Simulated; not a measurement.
# V_S-Na_Cd (−1) in a 72-atom cell of CdS (P6_3mc)

How does the lattice of CdS (P6_3mc) respond to V_S-Na_Cd at charge −1, and which states lie at the filling edge? The model is a cell of 72 host atoms with 1 site emptied and Na put on another atom's site.

Main program and level: unnamed code; plane-wave PAW DFT, r2SCAN and PBEsol; relaxation and single points of a defect supercell at fixed charge in a uniform background.

### 1. The structure

The cell holds 71 atoms: 35 Cd, 35 S and 1 Na. Cell: a = 12.492 Å, b = 12.492 Å, c = 13.535 Å, α = 90.0°, β = 90.0°, γ = 120.0°. It derives from CdS (space group P6_3mc). Nearest the centre at fractional (0.500, 0.333, 0.469): Na30 at 1.27 Å, S32 at 3.20 Å, Cd33 at 3.20 Å, S3 at 3.21 Å, Cd61 at 3.21 Å, Cd37 at 3.21 Å, S27 at 3.21 Å, Cd36 at 3.99 Å. The cell carries charge −1.

Known beforehand: the electronic dielectric constant, (6.29, 6.29, 6.38), and the static one, (9.82, 9.82, 10.49), computed on the host (DFPT, PBEsol, on the r2SCAN cell), and a cell off the functional's own equilibrium shifts the ionic part.

The cell's shortest repeat is 12.5 Å.

### 2. Geometry, r2SCAN

Each atom starts 0.05 Å or so off its site in a random direction: a symmetric start keeps its symmetry, and would miss off-centre moves and Jahn–Teller distortions. Forces are taken at one point at (¼, ¼, ¼). The cell holds 1 electron more than the neutral one, with a uniform background that keeps it neutral on the whole.

Contents of qm1.relax/input.yaml:

```yaml
crystal:
  lattice:
    - [12.49167814, -9.0e-08, 0.0]
    - [-6.245839, 10.81811065, 0.0]
    - [0.0, 0.0, 13.53501593]
  atoms:
    - { symbol: Cd, position: [0.22222222, 0.11111111, 0.25005261] }
    - { symbol: Cd, position: [0.11111111, 0.22222222, 5.261e-05] }
    - { symbol: S, position: [0.22222222, 0.11111111, 0.43844739] }
    - { symbol: S, position: [0.11111111, 0.22222222, 0.18844739] }
    - { symbol: Cd, position: [0.22222222, 0.11111111, 0.75005261] }
    - { symbol: Cd, position: [0.11111111, 0.22222222, 0.50005261] }
    - { symbol: S, position: [0.22222222, 0.11111111, 0.93844739] }
    - { symbol: S, position: [0.11111111, 0.22222222, 0.68844739] }
    - { symbol: Cd, position: [0.22222222, 0.44444444, 0.25005261] }
    - { symbol: Cd, position: [0.11111111, 0.55555556, 5.261e-05] }
    - { symbol: S, position: [0.22222222, 0.44444444, 0.43844739] }
    - { symbol: S, position: [0.11111111, 0.55555556, 0.18844739] }
    - { symbol: Cd, position: [0.22222222, 0.44444444, 0.75005261] }
    - { symbol: Cd, position: [0.11111111, 0.55555556, 0.50005261] }
    - { symbol: S, position: [0.22222222, 0.44444444, 0.93844739] }
    - { symbol: S, position: [0.11111111, 0.55555556, 0.68844739] }
    - { symbol: Cd, position: [0.22222222, 0.77777778, 0.25005261] }
    - { symbol: Cd, position: [0.11111111, 0.88888889, 5.261e-05] }
    - { symbol: S, position: [0.22222222, 0.77777778, 0.43844739] }
    - { symbol: S, position: [0.11111111, 0.88888889, 0.18844739] }
    - { symbol: Cd, position: [0.22222222, 0.77777778, 0.75005261] }
    - { symbol: Cd, position: [0.11111111, 0.88888889, 0.50005261] }
    - { symbol: S, position: [0.22222222, 0.77777778, 0.93844739] }
    - { symbol: S, position: [0.11111111, 0.88888889, 0.68844739] }
    - { symbol: Cd, position: [0.55555556, 0.11111111, 0.25005261] }
    - { symbol: Cd, position: [0.44444444, 0.22222222, 5.261e-05] }
    - { symbol: S, position: [0.55555556, 0.11111111, 0.43844739] }
    - { symbol: S, position: [0.44444444, 0.22222222, 0.18844739] }
    - { symbol: Cd, position: [0.55555556, 0.11111111, 0.75005261] }
    - { symbol: Na, position: [0.44444444, 0.22222222, 0.50005261] }
    - { symbol: S, position: [0.55555556, 0.11111111, 0.93844739] }
    - { symbol: S, position: [0.44444444, 0.22222222, 0.68844739] }
    - { symbol: Cd, position: [0.55555556, 0.44444444, 0.25005261] }
    - { symbol: Cd, position: [0.44444444, 0.55555556, 5.261e-05] }
    - { symbol: S, position: [0.44444444, 0.55555556, 0.18844739] }
    - { symbol: Cd, position: [0.55555556, 0.44444444, 0.75005261] }
    - { symbol: Cd, position: [0.44444444, 0.55555556, 0.50005261] }
    - { symbol: S, position: [0.55555556, 0.44444444, 0.93844739] }
    - { symbol: S, position: [0.44444444, 0.55555556, 0.68844739] }
    - { symbol: Cd, position: [0.55555556, 0.77777778, 0.25005261] }
    - { symbol: Cd, position: [0.44444444, 0.88888889, 5.261e-05] }
    - { symbol: S, position: [0.55555556, 0.77777778, 0.43844739] }
    - { symbol: S, position: [0.44444444, 0.88888889, 0.18844739] }
    - { symbol: Cd, position: [0.55555556, 0.77777778, 0.75005261] }
    - { symbol: Cd, position: [0.44444444, 0.88888889, 0.50005261] }
    - { symbol: S, position: [0.55555556, 0.77777778, 0.93844739] }
    - { symbol: S, position: [0.44444444, 0.88888889, 0.68844739] }
    - { symbol: Cd, position: [0.88888889, 0.11111111, 0.25005261] }
    - { symbol: Cd, position: [0.77777778, 0.22222222, 5.261e-05] }
    - { symbol: S, position: [0.88888889, 0.11111111, 0.43844739] }
    - { symbol: S, position: [0.77777778, 0.22222222, 0.18844739] }
    - { symbol: Cd, position: [0.88888889, 0.11111111, 0.75005261] }
    - { symbol: Cd, position: [0.77777778, 0.22222222, 0.50005261] }
    - { symbol: S, position: [0.88888889, 0.11111111, 0.93844739] }
    - { symbol: S, position: [0.77777778, 0.22222222, 0.68844739] }
    - { symbol: Cd, position: [0.88888889, 0.44444444, 0.25005261] }
    - { symbol: Cd, position: [0.77777778, 0.55555556, 5.261e-05] }
    - { symbol: S, position: [0.88888889, 0.44444444, 0.43844739] }
    - { symbol: S, position: [0.77777778, 0.55555556, 0.18844739] }
    - { symbol: Cd, position: [0.88888889, 0.44444444, 0.75005261] }
    - { symbol: Cd, position: [0.77777778, 0.55555556, 0.50005261] }
    - { symbol: S, position: [0.88888889, 0.44444444, 0.93844739] }
    - { symbol: S, position: [0.77777778, 0.55555556, 0.68844739] }
    - { symbol: Cd, position: [0.88888889, 0.77777778, 0.25005261] }
    - { symbol: Cd, position: [0.77777778, 0.88888889, 5.261e-05] }
    - { symbol: S, position: [0.88888889, 0.77777778, 0.43844739] }
    - { symbol: S, position: [0.77777778, 0.88888889, 0.18844739] }
    - { symbol: Cd, position: [0.88888889, 0.77777778, 0.75005261] }
    - { symbol: Cd, position: [0.77777778, 0.88888889, 0.50005261] }
    - { symbol: S, position: [0.88888889, 0.77777778, 0.93844739] }
    - { symbol: S, position: [0.77777778, 0.88888889, 0.68844739] }
  host:
    repeats: [3, 3, 2]
    atoms:
      - { symbol: Cd, position: [0.66666667, 0.33333333, 0.50010522] }
      - { symbol: Cd, position: [0.33333333, 0.66666667, 0.00010522] }
      - { symbol: S, position: [0.66666667, 0.33333333, 0.87689478] }
      - { symbol: S, position: [0.33333333, 0.66666667, 0.37689478] }
total_charge: -1
basis:
  ecutwfc: 500
  xc_grid: 2
hamiltonian:
  xc: r2scan
  pseudopotentials: { kind: paw, paw: { folder: soft_1 } }
kpoints:
  mp_grid: { grid: [1, 1, 1], shift: [0.25, 0.25, 0.25] }
scf:
  occupations: { method: fixed }
  max_iter: 100
output:
  forces: true
  charged_corrections:
    epsilon: [6.29, 6.29, 6.38]
    static_epsilon: [9.82, 9.82, 10.49]
    defect_position: [0.5, 0.333333, 0.46925]
relax:
  f_tol: 0.02
  max_steps: 80
  random_displacement: { amplitude: 0.05, seed: 6453 }
checkpoint:
  write: "../qm1.relax.run"
  compress: false
  write_wavefunctions: true
  write_every: 100000
```

Launch:

```console
$ dft run input.yaml --threads 32 --pin off --max-ram 56524MiB --backend cuda --events-out ev --progress --plain --runs-dir out --max-vram 78GiB
```

Numbers of over 12 decimals in the logs are rounded to 6 here.

Output:

```text
[... repeated set-up lines and file paths are left out, and long positions are rounded to six places ...]
Engine: dft, aarch64-unknown-linux-gnu
Pseudopotentials: kind: paw
Pseudopotential: Cd, paw, valence charge 20, recommended cutoff 500 eV (meta_gga), soft_1/Cd.paw
Pseudopotential: S, paw, valence charge 6, recommended cutoff 500 eV (meta_gga), soft_1/S.paw
Pseudopotential: Na, paw, valence charge 9, recommended cutoff 500 eV (meta_gga), soft_1/Na.paw
Functional definition: r2SCAN
  parameter k0 = 0.174
  parameter k1 = 0.065
  parameter a1 = 4.9479
  exchange = r2scan_x(k0 = k0, k1 = k1, a1 = a1)
  correlation = r2scan_c
[...]
Crystal: 71 atoms, lattice volume = 1829.073 Å³
Basis set: ecut = 500 eV, 46549 PW (Γ), exchange–correlation on 192×192×200 points (8 copies of the dense FFT grid, shifted against one another)
Bands: 552, of which v1, the nominal top of the filled ones, is band 460 counted from 1 (459 counted from 0)
Symmetry: 1 space group operations
k-points: 1
Non-local potential: Cd, projectors of the file, l = 0: 3, l = 1: 2, l = 2: 2, l = 3: 1
Non-local potential: S, projectors of the file, l = 0: 2, l = 1: 2, l = 2: 1
Non-local potential: Na, projectors of the file, l = 0: 3, l = 1: 2, l = 2: 1
PAW form: soft (Blöchl's): semilocal exchange-correlation on the pseudo side does not see the compensation charge
PAW frozen core: Cd, regenerated for the run's functional (the file was generated under x = pbe(κ = 0.804, μ = 0.219515), c = pbe(β = 0.066725))
PAW frozen core: S, regenerated for the run's functional (the file was generated under x = pbe(κ = 0.804, μ = 0.219515), c = pbe(β = 0.066725))
PAW frozen core: Na, regenerated for the run's functional (the file was generated under x = pbe(κ = 0.804, μ = 0.219515), c = pbe(β = 0.066725))
PAW one-centre angular grid: Cd, 590 points (default); XC on 160 Gauss nodes
PAW one-centre angular grid: S, 302 points (default); XC on 160 Gauss nodes
PAW one-centre angular grid: Na, 302 points (default); XC on 317 of its mesh's 2451 points in the sphere
Initial density: superposition of atomic densities (chi_scale 0.1, normalization cell, long waves kept (reshape's long-wave potential 0.20 eV rms))
Initial wavefunctions: pseudopotential atomic-orbital guess
[...]
Functional: x = r2scan, c = r2scan; τ floored in thin density (d = 2e-4 eV/Å³)
iter 1 solved again at ethr=1.84e-3 eV; its pass at ethr=3.10e-3 eV (dr2=1.69e1 eV) is discarded
SCF iter   1: F=—  HF=-322628.794336 eV  |F-HF|=—  |Δ(HF+E_count)|=         —  Δρ=2.92e-2  dr2=1.69e1  dr2_τ=6.41e-1  ethr=1.84e-3  ⟨swp⟩=1.0  Hψ=2201  notcnv=0  defer=86
preconditioner: auto → Resta (q_TF=auto, 2.433 Å⁻¹)  ε∞=4.3  [insulator: Δε(μ)=1.415 eV  Ē_g=12.052 eV  n_scr=442 (ndim 8)  ℏωp=21.8 eV  f_vac=0.086  ε∞_Penn≈4.3]
SCF iter   2: F=—  HF=-322628.000318 eV  |F-HF|=—  |Δ(HF+E_count)|=   7.94e-1  Δρ=1.56e-2  dr2=4.67e0  dr2_τ=2.76e-1  ethr=1.84e-3  ⟨swp⟩=3.0  Hψ=790  notcnv=0  defer=90
[...]
SCF iter   8: F=-322628.470336 eV  HF=-322628.470337 eV  |F-HF|=7.17e-7  |Δ(HF+E_count)|=   5.80e-6  Δρ=1.07e-5  dr2=2.39e-6  dr2_τ=1.01e-7  ethr=1.09e-9  ⟨swp⟩=5.0  Hψ=1731  notcnv=0
SCF 1 converged in 8 iterations: F = -322628.470336 eV  dr2 = 2.39e-6
  greatest PAW one-centre occupation: 1.002 electrons in one spin orbital (limit 2), on the Na atom at site 29 (counted from 0), in its partial waves of l = 0
relax step   1: F+E_penalty+E_count = -322628.47033638 eV  Δ(F+E_penalty+E_count) = +0.000e0 eV  max|allowed force component| = 8.897e-1 eV/Å  Δτ_max = 0.0000 Å  (8 SCF iters, dr2 threshold 1.00e-5 eV, accepted)
[...]
iter 1 solved again at ethr=4.05e-5 eV; its pass at ethr=3.10e-3 eV (dr2=3.73e-1 eV) is discarded
SCF iter   1: F=—  HF=-322626.381963 eV  |F-HF|=—  |Δ(HF+E_count)|=         —  Δρ=5.61e-3  dr2=3.82e-1  dr2_τ=1.45e1  ethr=4.05e-5  ⟨swp⟩=2.0  Hψ=1982  notcnv=0  defer=90
SCF iter   2: F=—  HF=-322629.532606 eV  |F-HF|=—  |Δ(HF+E_count)|=    3.15e0  Δρ=2.34e-3  dr2=5.63e-2  dr2_τ=1.01e-2  ethr=4.05e-5  ⟨swp⟩=4.0  Hψ=1078  notcnv=0  defer=90
[...]
SCF 2 converged in 6 iterations: F = -322629.563159 eV  dr2 = 1.80e-5
[...]
SCF 3 converged in 6 iterations: F = -322629.944576 eV  dr2 = 1.43e-5
[...]
SCF 4 converged in 7 iterations: F = -322630.087640 eV  dr2 = 7.40e-7
[...]
SCF 5 converged in 7 iterations: F = -322630.105817 eV  dr2 = 1.18e-7
[...]
SCF 6 converged in 7 iterations: F = -322630.107920 eV  dr2 = 2.62e-7
[...]
SCF 7 converged in 7 iterations: F = -322630.111199 eV  dr2 = 5.67e-8
[...]
SCF 8 converged in 2 iterations: F = -322630.111199 eV  dr2 = 2.06e-8
[...]
SCF 9 converged in 2 iterations: F = -322630.111199 eV  dr2 = 9.71e-9
[...]
- { symbol: S, position: [0.226211, 0.447225, 0.935010] }
    - { symbol: S, position: [0.109109, 0.550989, 0.687008] }
    - { symbol: Cd, position: [0.222619, 0.776981, 0.249155] }
    - { symbol: Cd, position: [0.109401, 0.888427, -0.002598] }
    - { symbol: S, position: [0.220134, 0.773518, 0.437991] }
    - { symbol: S, position: [0.113229, 0.890243, 0.186401] }
    - { symbol: Cd, position: [0.221110, 0.774148, 0.747388] }
    - { symbol: Cd, position: [0.106846, 0.884551, 0.499853] }
    - { symbol: S, position: [0.221214, 0.776405, 0.937149] }
    - { symbol: S, position: [0.108822, 0.885950, 0.689787] }
    - { symbol: Cd, position: [0.556576, 0.113091, 0.252224] }
    - { symbol: Cd, position: [0.446011, 0.226780, 0.013332] }
    - { symbol: S, position: [0.556060, 0.104275, 0.437694] }
    - { symbol: S, position: [0.453634, 0.239826, 0.203877] }
    - { symbol: Cd, position: [0.551743, 0.110542, 0.751055] }
    - { symbol: Na, position: [0.448507, 0.233283, 0.491493] }
    - { symbol: S, position: [0.553202, 0.113186, 0.942028] }
    - { symbol: S, position: [0.444463, 0.221848, 0.689832] }
    - { symbol: Cd, position: [0.564492, 0.461651, 0.293653] }
    - { symbol: Cd, position: [0.445335, 0.555955, 0.006415] }
    - { symbol: S, position: [0.449765, 0.556075, 0.195262] }
    - { symbol: Cd, position: [0.553261, 0.439132, 0.754384] }
    - { symbol: Cd, position: [0.476281, 0.543190, 0.480753] }
    - { symbol: S, position: [0.555589, 0.445155, 0.942356] }
    - { symbol: S, position: [0.448863, 0.550518, 0.675596] }
    - { symbol: Cd, position: [0.557432, 0.781803, 0.250166] }
    - { symbol: Cd, position: [0.444428, 0.888675, -0.002606] }
    - { symbol: S, position: [0.556144, 0.772859, 0.438325] }
    - { symbol: S, position: [0.444759, 0.890800, 0.186431] }
    - { symbol: Cd, position: [0.553808, 0.769733, 0.744538] }
    - { symbol: Cd, position: [0.444087, 0.885471, 0.499353] }
    - { symbol: S, position: [0.554233, 0.775152, 0.935625] }
    - { symbol: S, position: [0.444511, 0.886166, 0.689448] }
    - { symbol: Cd, position: [0.891303, 0.113954, 0.248600] }
    - { symbol: Cd, position: [0.777604, 0.224674, -0.001997] }
    - { symbol: S, position: [0.890850, 0.115785, 0.437484] }
    - { symbol: S, position: [0.778851, 0.224420, 0.186726] }
    - { symbol: Cd, position: [0.889471, 0.110911, 0.748675] }
    - { symbol: Cd, position: [0.773884, 0.221775, 0.498696] }
    - { symbol: S, position: [0.889228, 0.112323, 0.937902] }
    - { symbol: S, position: [0.775354, 0.219735, 0.689045] }
    - { symbol: Cd, position: [0.888437, 0.444881, 0.253058] }
    - { symbol: Cd, position: [0.775871, 0.555781, 0.006885] }
    - { symbol: S, position: [0.879191, 0.447100, 0.441322] }
    - { symbol: S, position: [0.773063, 0.555128, 0.195875] }
    - { symbol: Cd, position: [0.883853, 0.444427, 0.743989] }
    - { symbol: Cd, position: [0.733394, 0.542277, 0.481280] }
    - { symbol: S, position: [0.887234, 0.447313, 0.935485] }
    - { symbol: S, position: [0.768557, 0.549948, 0.675808] }
    - { symbol: Cd, position: [0.892319, 0.781112, 0.250575] }
    - { symbol: Cd, position: [0.777079, 0.888682, -0.002780] }
    - { symbol: S, position: [0.882530, 0.772295, 0.438529] }
    - { symbol: S, position: [0.779627, 0.891220, 0.186426] }
    - { symbol: Cd, position: [0.883640, 0.769256, 0.744552] }
    - { symbol: Cd, position: [0.779588, 0.893067, 0.496844] }
    - { symbol: S, position: [0.886625, 0.774767, 0.935733] }
    - { symbol: S, position: [0.778036, 0.888450, 0.686925] }
```

The job ended after 10 s (1 × NVIDIA GB200 with 32 threads of Arm Neoverse V2, shared host; peak memory 2.8 GiB; 33 s of CPU time).

Step by step:

```csv
step,energy less that of the first step (eV),largest force component (eV/Å)
1,0.0000,0.8897
2,-1.0928,0.5642
3,-1.4742,0.2570
4,-1.6173,0.0961
5,-1.6355,0.0620
6,-1.6376,0.0361
7,-1.6409,0.0084
8,-1.6409,0.0084
```

The atoms that moved most (Å, from the sites as typed, ahead of the random displacement, the mean shift of all atoms taken out):

```csv
atom,dx,dy,dz,length
Cd33,0.003,0.190,0.593,0.623
Cd37,0.474,-0.130,-0.258,0.555
Cd61,-0.472,-0.139,-0.251,0.553
S28,0.004,0.195,0.212,0.288
S39,0.086,-0.050,-0.171,0.197
S63,-0.081,-0.056,-0.168,0.195
Cd26,-0.010,0.053,0.183,0.191
Na30,-0.019,0.124,-0.113,0.168
```

The largest force component ends at 0.0085 eV/Å, within the tolerance of 0.02 eV/Å. The energy fell by 1.64 eV, counted from the randomly displaced start.

The atoms nearest to the centre after the run:

```csv
atom,distance (Å)
Na30,1.124
Cd33,2.752
Cd61,2.780
Cd37,2.786
S32,3.220
S27,3.296
S3,3.323
S28,3.732
```

(Part 1 of 2 ends here.)

[Logs are printed without paths, hosts, clocks, repeated set-up lines and the standing remarks that a program may print on its own settings, such as how far it seeks lower states.]

[Hosts, paths, dates, database ids (printed as entryN), source tags and the programs' standing remarks are cut or masked in the printed files.]

[A defect's name tells the site on which it was built; relaxed atoms can leave that site.]

[For some hosts the program warned that the k-mesh of the response run may be too coarse for force constants and the static dielectric constant; such warnings are not shown here.]
